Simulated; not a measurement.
# Ba2WCoO6: unfolded bands, part 2 of 2

Wanted: the spectral function A(k,E) of Ba2WCoO6 along the parent's path. Spin–orbit coupling is left out of the bands unless a step names it.

DFT, r2SCAN+U, plane-wave PAW, default files, scalar-relativistic.

So far: The structure; Unfolding onto the small cell.

In doubt: on Fe and Co compounds r2SCAN can change the orbital order between nearby geometries, unless the shell is half filled, which bears on forces and vibrations.

## Step 2: Unfolding onto the small cell (continued)

Electronic bands along the path, in eV, zero at the valence-band maximum; # counts the bands kept:

```tsv
point	up #26	up #27	up #28	up #29	down #23	down #24	down #25	down #26
Γ	-1.12	-0.79	-0.78	-0.77	-0.88	-0.72	-0.71	-0.71
0.40 of the way	-0.99	-0.94	-0.81	-0.80	-1.03	-0.74	-0.62	-0.33
X	-1.59	-1.15	-0.92	-0.83	-1.51	-0.77	-0.55	0.00
0.40 of the way	-1.42	-1.14	-0.93	-0.86	-1.54	-0.80	-0.49	-0.01
F2	-1.11	-1.00	-0.98	-0.84	-1.60	-0.92	-0.32	-0.05
jump to Σ0	-1.11	-1.00	-0.98	-0.84	-1.60	-0.92	-0.32	-0.05
0.40 of the way	-1.24	-1.02	-1.00	-0.31	-1.16	-1.05	-0.26	-0.25
Γ	-1.12	-0.79	-0.78	-0.77	-0.88	-0.72	-0.71	-0.71
0.40 of the way	-1.12	-0.95	-0.89	-0.53	-0.95	-0.87	-0.47	-0.43
Y0	-1.15	-0.98	-0.97	-0.84	-1.60	-0.92	-0.38	-0.02
jump to U0	-1.15	-0.98	-0.97	-0.84	-1.60	-0.92	-0.38	-0.02
0.40 of the way	-1.23	-1.16	-0.93	-0.89	-1.56	-0.83	-0.47	0.00
X	-1.59	-1.15	-0.92	-0.83	-1.51	-0.77	-0.55	0.00
jump to Γ	-1.12	-0.79	-0.78	-0.77	-0.88	-0.72	-0.71	-0.71
0.60 of the way	-1.15	-0.99	-0.56	-0.52	-1.07	-0.92	-0.44	-0.29
R	-1.33	-1.16	-0.31	-0.26	-1.27	-1.10	-0.29	-0.14
0.60 of the way	-1.12	-1.07	-0.98	-0.56	-1.19	-1.16	-0.26	-0.07
W	-1.14	-1.01	-1.00	-0.83	-1.21	-1.14	-0.27	-0.06
0.60 of the way	-1.15	-1.13	-0.64	-0.42	-1.20	-1.13	-0.20	-0.17
S	-1.33	-1.16	-0.28	-0.28	-1.27	-1.10	-0.30	-0.14
0.40 of the way	-1.15	-0.99	-0.55	-0.53	-1.06	-0.92	-0.45	-0.29
Γ	-1.12	-0.79	-0.78	-0.77	-0.88	-0.72	-0.71	-0.71
```

Of the projections kept (W s, W d, Ba s, Ba p, Co s, Co d, O s, O p, not projected), the largest for each band there; the rest of the weight can lie on other orbitals:

```tsv
point	up #26	up #27	up #28	up #29	down #23	down #24	down #25	down #26
Γ	O p 0.96	O p 0.99	O p 0.99	O p 0.99	Co d 0.88	O p 0.99	O p 0.98	O p 0.99
X	O p 0.97	O p 0.75	O p 0.67	O p 0.98	O p 0.97	O p 0.99	Co d 0.76	Co d 0.64
F2	O p 0.74	O p 0.77	O p 0.94	O p 0.70	O p 0.93	O p 0.98	Co d 0.71	Co d 0.65
Σ0	O p 0.74	O p 0.77	O p 0.94	O p 0.70	O p 0.93	O p 0.98	Co d 0.71	Co d 0.65
Γ	O p 0.96	O p 0.99	O p 0.99	O p 0.99	Co d 0.88	O p 0.99	O p 0.98	O p 0.99
Y0	O p 0.78	O p 0.96	O p 0.75	O p 0.70	O p 0.94	O p 0.98	Co d 0.73	Co d 0.64
```

Peaks of A(k,E) at the labelled points: for each region the eleven nearest the zero at most, each over 6 % of that point's highest, and the highest may be left out; weight and spread sum the levels within three half widths or 0.3 eV, so near peaks share levels. Peaks of the spectral function:

```tsv
point	weight on	E (eV)	A (1/eV)	weight near the peak	rms spread of levels (eV)
Γ	total	-5.88	0.796	0.464	0.093
Γ	total	-4.92	0.862	0.521	0.218
Γ	total	-3.24	9.626	6.236	0.097
Γ	total	-1.82	10.89	7.092	0.111
Γ	total	-1.08	10.62	7.174	0.102
Γ	total	1.82	1.499	0.78	0
Γ	total	2.92	3.132	1.812	0.032
Γ	total	3.66	2.612	1.392	0.026
X	total	-6.1	1.52	1.52	0.216
X	total	-5.76	1.568	1.595	0.261
X	total	-4.1	3.493	4.399	0.393
X	total	-3.48	6.965	5.187	0.221
X	total	-2.5	7.741	6.627	0.192
X	total	-1.58	7.04	6.141	0.28
X	total	-0.58	1.84	2.259	0.415
X	total	-0.04	1.26	1.133	0.26
X	total	2.32	1.289	0.909	0.148
X	total	3.42	4.313	3.385	0.167
M	total	-5.84	2.903	2.451	0.183
M	total	-5.02	4.005	3.09	0.185
M	total	-4.2	4.836	3.458	0.161
M	total	-2.66	4.304	3.733	0.293
M	total	-1.74	7.801	5.879	0.222
M	total	-0.82	4.521	3.235	0.16
M	total	-0.04	1.286	0.861	0.274
M	total	2.6	1.652	1.105	0.138
M	total	3.4	4.356	3.601	0.208
R	total	-5.9	4.94	3.536	0.1
R	total	-4.92	3.451	2.479	0.211
R	total	-3.94	6.688	5.326	0.209
R	total	-3.36	2.306	3.568	0.254
R	total	-2.4	1.865	1.498	0.19
R	total	-2.12	1.957	1.596	0.212
R	total	-0.76	9.97	6.826	0.092
R	total	1.84	0.636	0.22	0
R	total	2.92	5.171	3.188	0.031
R	total	3.7	2.816	1.608	0.038
```

Edge weights, by row:

```tsv
state (among the solved points)	E (eV)	k1	k2	k3	weight
valence top	0	4.00e-4	0.9997	0.5	0.51
valence top	0	0.5004	0.4997	0	0.49
conduction bottom	1.831	0	0	0	0.78
conduction bottom	1.831	0.5	0.5	0.5	0.22
```

The DOS has structure finer than the step of the table below, so its rows give means over 1 eV, whole bins alone (the curve runs from -27.8 to 7.78 eV). Peaks (eV: height): total -26.2: 32.6, -17.7: 22.7, -11.1: 28.3, -4.1: 16.5; O 2p -5.0: 7.90, -4.1: 9.48, -1.7: 13.9, -1.0: 10.9; Ba 5p -11.1: 26.4; Co 3d -3.2: 2.09, -0.3: 4.12, -0.1: 2.76, 3.9: 3.24; W 5d -18.2: 1.92, -5.0: 2.52, -4.1: 4.91, 3.0: 8.91.

* holds the states left over by the projection beside any projected weight of its own, shared among the starred shells. Table of DOS by E, zero at the valence-band maximum; means over each step; 7 of 14 lines; values in states/eV/cell:

```tsv
E (eV)	total	O 2p	Ba 5p	Co 3d	W 5d	O 2s	Ba 6p
-27	0	0	0	0	0	0	0
-26	4.00	0.0386	3.4e-4	9.3e-4	0.0161	0.00862	0
-25	0	0	0	0	0	0	0
-24	0	0	0	0	0	0	0
-23	0	0	0	0	0	0	0
-22	0	0	0	0	0	0	0
-21	0	0	0	0	0	0	0
-20	0	0	0	0	0	0	0
-19	2.07	0.0186	0.0343	0.00640	0.0185	1.52	0
-18	9.78	0.0270	0.0956	0.0483	0.575	8.66	0
-17	0.151	6.7e-4	0.00113	0.00172	4.4e-5	0.144	0
-16	0	0	0	0	0	0	0
-15	0	0	0	0	0	0	0
-14	0	0	0	0	0	0	0
-13	0	0	0	0	0	0	0
-12	0.303	0.0234	0.269	0.00103	0.00782	0.00152	0
-11	11.7	0.410	11.0	0.0122	0.0821	0.182	0
-10	0	0	0	0	0	0	0
-9	0	0	0	0	0	0	0
-8	0	0	0	0	0	0	0
-7	0	0	0	0	0	0	0
-6	2.63	1.56	0	0.403	0.364	0.0464	0.00908
-5	5.51	3.39	0	0.770	0.890	0.131	0.0445
-4	7.95	4.71	0	1.16	1.53	0.0479	0.256
-3	5.94	4.05	0	1.45	0.110	0.0225	0.0669
-2	10.6	8.82	0	1.11	0.102	0.0742	0.127
-1	8.15	6.87	0	0.950	0.0554	0.0426	0.0473
0	2.20	0.806	0	1.33	0.0239	0.00806	0.00347
1	0	0	0	0	0	0	0
2	0.480	0.0711	0	0.219	0.162	3.4e-4	2.1e-4
3	6.40	1.85	0	0.718	3.38	0.00878	0.00448
4	2.12	0.176	0	1.72	0.120	0.0661	4.4e-4
5	0.341	0.00636	0	1.0e-4	0.0279	0.0118	4.3e-4
6	2.73	0.167	0	0.0132	0.410	0.195	0.00750
7	5.77	0.333	0	0.0146	0.346	0.214	0.0116
```

Sums over each group's atoms; a table of it gives point samples, which can step over narrow peaks. DOS of the group against E, zero at the valence-band maximum; 7 of 12 lines; values in states/eV:

```tsv
E (eV)	O6: O 2p	Ba2: Ba 5p	O5: O 2p	Co4: Co 3d	W1: W 5d	Ba2: Ba 6p	O6: O 2s
-27	0	0	0	0	0	0	0
-26	0.0187	0	0.00922	7.0e-4	0.0121	0	0.00383
-25	0	0	0	0	0	0	0
-24	0	0	0	0	0	0	0
-23	0	0	0	0	0	0	0
-22	0	0	0	0	0	0	0
-21	0	0	0	0	0	0	0
-20	0	0	0	0	0	0	0
-19	8.2e-4	0.00425	3.9e-4	9.4e-4	0.00279	0	0.0668
-18	0.00464	0.0254	0.00228	0.0147	0.371	0	2.20
-17	0	0	0	0	0	0	0
-16	0	0	0	0	0	0	0
-15	0	0	0	0	0	0	0
-14	0	0	0	0	0	0	0
-13	0	0	0	0	0	0	0
-12	0	0	0	0	0	0	0
-11	0.453	23.5	0.225	0.0205	0.115	0	0.250
-10	0	0	0	0	0	0	0
-9	0	0	0	0	0	0	0
-8	0	0	0	0	0	0	0
-7	0	0	0	0	0	0	0
-6	1.20	0	0.674	0.281	0.444	0.0143	0.0274
-5	3.84	0	1.90	0.419	1.71	0.0375	0.202
-4	3.71	0	1.88	1.06	2.37	0.481	0.0290
-3	3.24	0	1.62	1.46	0.105	0.0616	0.0158
-2	5.31	0	2.66	0.984	0.104	0.126	0.0546
-1	6.54	0	3.27	1.06	0.0403	0.0458	0.0209
0	0.341	0	0.175	1.02	0.00688	0.00204	0.00196
1	0	0	0	0	0	0	0
2	0.0172	0	0.00855	0.109	0.0680	1.5e-4	2.9e-5
3	2.37	0	1.17	0.519	6.52	0.00995	0.0140
4	0.158	0	0.0796	2.66	0.130	7.6e-4	0.0728
5	0.00113	0	5.9e-4	6.3e-5	0.00781	5.0e-6	0.00121
6	0.106	0	0.0536	0.0102	0.445	0.00792	0.134
7	0.194	0	0.0972	0.0127	0.278	0.0100	0.127
```

This run's widths, added to any smearing of the DOS itself: Gaussian 0.3 eV, Lorentzian 0.2 eV plus 0.08 an eV of depth. The intensity by binding energy, zero at the valence-band maximum; values in % of the maximum within 13 eV:

```tsv
binding energy (eV)	21.2 eV	60 eV	1486.7 eV	5950 eV
-1	2.32	2.56	0.929	0.480
0	13.8	20.8	6.94	1.18
1	82.2	83.0	10.3	2.25
2	84.9	85.1	12.5	3.50
3	49.5	52.8	12.6	4.01
4	68.8	59.5	29.5	15.6
5	48.6	43.0	21.1	11.5
6	21.8	20.1	10.6	6.25
7	4.10	4.05	3.93	3.03
8	1.78	2.09	4.52	4.04
9	1.04	1.79	8.24	7.88
10	-	2.91	25.2	24.9
11	-	9.08	98.9	98.9
12	-	3.61	32.5	32.0
13	-	1.67	10.2	9.48
14	-	1.54	6.29	5.08
15	-	2.07	6.32	4.16
16	-	3.88	10.00	5.34
17	-	10.6	25.3	11.7
18	-	20.0	47.3	21.3
19	-	11.1	26.8	12.9
20	-	4.09	10.4	5.60
21	-	1.95	5.52	3.64
22	-	1.18	4.08	3.46
23	-	0.857	4.07	4.38
24	-	0.759	5.59	7.17
25	-	0.919	10.6	15.0
26	-	1.36	20.1	29.6
27	-	1.01	14.6	21.4
```

Maxima picked by a test of local sharpness, so broad peaks and shoulders can be missing; peaks within 0.45 eV of a curve's cut are left out. Valence peaks, by row:

```tsv
photon energy (eV)	binding energy (eV)	height (% of the maximum within 13 eV)	main shell	its share (%)
21.2	4.145	71.9	O 2p	65.1
21.2	1.645	100	O 2p	95.69
60	17.94	20.06	O 2s	91.75
60	11.09	9.241	Ba 5p	58.84
60	4.145	61.7	O 2p	71.37
60	3.145	53.61	O 2p	77.87
60	1.645	100	O 2p	89.99
1487	26.19	20.79	Ba 5s	95.72
1487	17.94	47.45	O 2s	88.53
1487	11.04	100	Ba 5p	96.94
1487	4.195	32.3	W 5d	70.76
1487	0.3445	11.81	Co 3d	75.28
5950	26.24	30.61	Ba 5s	98.21
5950	17.99	21.34	O 2s	77.48
5950	11.04	100	Ba 5p	98.47
5950	4.145	17.2	W 5d	85.83
```

Shapes are the site's partial DOS without matrix elements, which overweights lines from ligand s bands. Table of intensity by emission energy less the core level's binding energy, zero at the valence-band maximum; read off at these points; values in % of the unpolarised maximum:

```tsv
emission energy less the core level's binding energy (eV)	W L-beta5	Co L-alpha	O K	O K, E along x	O K, E along y	O K, E along z
-27.0	4.04	0.111	0.122	0.123	0.122	0.123
-26.0	4.69	0.126	0.158	0.158	0.157	0.158
-25.0	5.48	0.134	0.106	0.106	0.106	0.106
-24.0	6.53	0.148	0.0808	0.0808	0.0807	0.0808
-23.0	8.00	0.171	0.0765	0.0766	0.0765	0.0766
-22.0	10.1	0.207	0.0817	0.0818	0.0817	0.0817
-21.0	13.0	0.272	0.0952	0.0954	0.0952	0.0951
-20.0	16.7	0.416	0.128	0.128	0.128	0.127
-19.0	20.2	0.789	0.210	0.211	0.210	0.209
-18.0	21.7	1.32	0.261	0.262	0.261	0.260
-17.0	20.4	0.983	0.213	0.213	0.213	0.212
-16.0	18.1	0.580	0.190	0.191	0.190	0.190
-15.0	16.4	0.497	0.220	0.220	0.219	0.220
-14.0	15.8	0.526	0.290	0.290	0.290	0.290
-13.0	16.6	0.628	0.465	0.465	0.465	0.466
-12.0	18.6	0.882	1.23	1.23	1.24	1.23
-11.0	21.5	1.25	2.70	2.70	2.69	2.70
-10.0	25.7	1.32	1.07	1.07	1.07	1.07
-9.0	32.4	1.80	0.938	0.937	0.935	0.942
-8.0	43.3	2.93	1.38	1.38	1.38	1.39
-7.0	59.9	6.32	3.11	3.09	3.09	3.16
-6.0	80.5	24.4	16.7	16.5	16.5	17.0
-5.0	97.1	48.9	35.8	35.9	36.0	35.7
-4.4	99.9	70.1	45.2	45.3	45.2	45.1
-4.0	97.9	69.6	48.5	48.8	47.9	48.7
-3.0	82.3	80.7	46.5	47.9	45.5	46.2
-2.0	62.0	71.3	86.4	82.4	90.1	86.7
-1.6	54.7	72.2	99.8	99.0	101	99.8
-1.0	45.2	70.4	81.2	81.7	81.1	80.6
-0.3	36.0	99.2	23.7	26.1	21.2	23.6
0.0	32.7	73.0	12.5	14.5	10.6	12.5
1.0	23.9	8.00	1.93	1.97	1.90	1.93
```

Sums over each group's atoms; left-over states aren't shared out by site. Site centres, by row:

```tsv
group	element	shell	occupied states	centre of occupied part (eV)	centre up to the window's top (eV)
W1	W	6s	0.5176	-14.03	-6.78
W1	W	5d	3.778	-6.796	-0.9258
Ba2	Ba	5s	3.834	-26.22	-26.22
Ba2	Ba	6s	0.6734	-12.32	-1.812
Ba2	Ba	5p	11.38	-11.16	-11.16
Ba2	Ba	6p	0.5544	-3.276	-2.754
Co4	Co	4s	0.4642	-9.726	-0.7419
Co4	Co	3d	7.237	-2.736	-1.013
O5	O	2s	3.631	-17.43	-16.2
O5	O	2p	10.24	-2.881	-2.298
O6	O	2s	7.264	-17.42	-16.21
O6	O	2p	20.48	-2.881	-2.3
```

Window up to 7.8 eV. Shell moments, by row:

```tsv
element	shell	occupied states an atom	centre of occupied part (eV)	rms width of occupied part (eV)	centre up to the window's top (eV)	rms width up to the window's top (eV)
W	6s	0.5176	-14.03	7.088	-6.78	11.65
W	6p*	0.3408	-5.684	6.117	5.011	5.02
W	5d	3.778	-6.796	5.306	-0.9258	6.472
Ba	5s	1.917	-26.22	0.03947	-26.22	0.03947
Ba	6s	0.3367	-12.32	8.423	-1.812	11
Ba	5p	5.691	-11.16	0.7746	-11.16	0.7746
Ba	6p	0.2772	-3.276	1.221	-2.754	2.504
Co	4s	0.4642	-9.726	6.714	-0.7419	9.137
Co	4p*	0.1977	-2.816	2.256	5.942	2.97
Co	3d	7.237	-2.736	2.23	-1.013	3.426
O	2s	1.816	-17.42	2.786	-16.21	5.908
O	2p	5.121	-2.881	2.081	-2.299	2.817
Ba	5d*	0.1859	-2.572	1.5	6.008	2.801
```

Shapes are the site's partial DOS without matrix elements, which overweights lines from ligand s bands. Emission peaks, by row:

```tsv
line	energy (eV)	height (%)
W L-beta5	-4.445	100
Co L-alpha	-4.245	71.33
Co L-alpha	-2.995	80.81
Co L-alpha	-1.645	72.29
Co L-alpha	-0.3445	100
O K	-4.095	48.9
O K	-1.645	100
O K, E along x	-4.095	49.23
O K, E along x	-3.195	48.66
O K, E along x	-1.595	99.19
O K, E along y	-4.095	48.45
O K, E along y	-1.645	100.9
O K, E along z	-4.095	49.02
O K, E along z	-3.195	46.56
O K, E along z	-1.645	100.1
```

The spectra weight each projected shell by its atomic cross section (Dirac–Hartree–Slater) and angular factor, for linear light with the analyser at 0° from the polarisation. Broadening, on top of any smearing of the DOS itself: a Gaussian of 0.3 eV and a Lorentzian of 0.2 eV plus 0.08 times the binding energy (full widths), Fermi edge at 77 K. Curves are cut 10 eV under the photon energy, above any shell that the free atom's threshold puts out of reach, or at the lower edge of the window: 10 eV at 21.2 eV, 27.8 eV at 60 eV, 27.8 eV at 1486.7 eV and 27.8 eV at 5950 eV. A star in tables and legends marks shells that hold the states left over by the projection (1.1 % of the filled ones), a stand-in for orbitals that the files don't project on. Dipole terms alone, which is rough above 3 keV; no background, satellites or final-state effects.

How the area divides among the shells (%):

```tsv
shell	21.2 eV	60 eV	1486.7 eV	5950 eV
W 5d	12.6	4.6	11.5	9.5
Ba 5s	0.0	0.7	12.9	24.8
Ba 5p	0.0	2.3	37.9	49.1
Co 3d	2.3	12.4	6.4	0.5
O 2s	0.0	12.9	27.1	13.6
O 2p	84.0	66.8	2.6	0.3
```

Cross sections used, in Mb an electron:

```tsv
shell	21.2 eV	60 eV	1486.7 eV	5950 eV
W 5d	5.5	0.55	0.0015	4.8e-5
Ba 5s	-	0.072	0.0014	1.1e-4
Ba 5p	-	0.13	0.0014	7.3e-5
Co 3d	0.70	1.2	5.2e-4	2.2e-6
O 2s	-	0.41	9.4e-4	1.8e-5
O 2p	2.7	0.89	6.3e-5	3.1e-7
```

At this level the gap is 1.83 eV on the path.

## Step 3: Summary of results

| Item | Value |
| --- | --- |
| least gap of the main run, on its meshes and path | 1.83 eV |
| valence top among the solved points | 0.00 eV, weight 0.51 at (0.00, 1.00, 0.50) of the small cell's zone |
| conduction bottom among the solved points | 1.83 eV, weight 0.78 at (0.00, 0.00, 0.00) of the small cell's zone |
| weight of the stored levels near the edges (6 eV each way at most) held by levels of under half a state | 20 %, in 13.1 levels a point |
| strongest listed peak within 13 eV of the zero, at 1486.7 eV | 11.0 eV binding, mostly Ba 5p |
| strongest listed peak within 13 eV of the zero, at 21.2 eV | 1.6 eV binding, mostly O 2p |
| W 5d centre of the filled part | -6.80 eV (3.8 states an atom) |

In words: In Ba2WCoO6, 42 % of the unfolded weight of the stored levels near the edges (6 eV each way at most) lies in levels of weight 0.8 or more, which follow one band of the small cell, and 20 % in levels under 0.5 (counting the strongest levels, 40 or so a point); close or degenerate levels can share a band's weight without a visible splitting, and the cell has a gap of 1.83 eV. At 21.2 eV the valence spectrum has its highest listed peaks within 9.55 eV at 1.6 eV (O 2p) and 4.1 eV (O 2p). At 1486.7 eV the valence spectrum has its highest listed peaks within 13 eV at 4.2 eV (W 5d) and 11.0 eV (Ba 5p). The shell named is the one with most of the intensity, cross sections included, not always the one with most states there. The state is magnetic, reached from one typed start; no other magnetic start was tried. The structure comes from a computed Materials Project entry, not from a measurement. The metal moments are parallel here, while many such compounds order antiferromagnetically, which changes gaps and band edges. Spin–orbit coupling is left out, which matters for the heavy atoms here. Semilocal Kohn–Sham gaps are too small. The cell isn't relaxed at this level (forces up to 0.78 eV/Å). The small cell is a construct: the lattice that results if the sites told apart by the superstructure are taken as alike. No such crystal need exist. Point labels of the unfolded spectra are those of the small cell's ideal zone; band tables of other cells use their own zones, and a strained cell shifts the points a little. In an ordered cell, fractional weights come from the new period, which folds the small cell's bands onto each other and mixes them.

Measured cost: 7.5 min on 4 threads of Intel Xeon 6975P-C (Granite Rapids), shared host (SCF, states at listed k-points, bands and DOS, r2SCAN+U, spin-polarised, Ba2CoWO6, 10 atoms, k-mesh 8×8×8, cutoff 500 eV, dense mesh 12×12×12).

[Logs are printed without paths, hosts, clocks, repeated set-up lines and the standing remarks that a program may print on its own settings, such as how far it seeks lower states.]

[Hosts, paths, dates, database ids (printed as entryN), source tags and the programs' standing remarks are cut or masked in the printed files.]

[Maps of the electrostatic potential energy from the program leave out the sawtooth potential of an applied field or a dipole correction, so their vacuum need not be flat; work functions include it.]
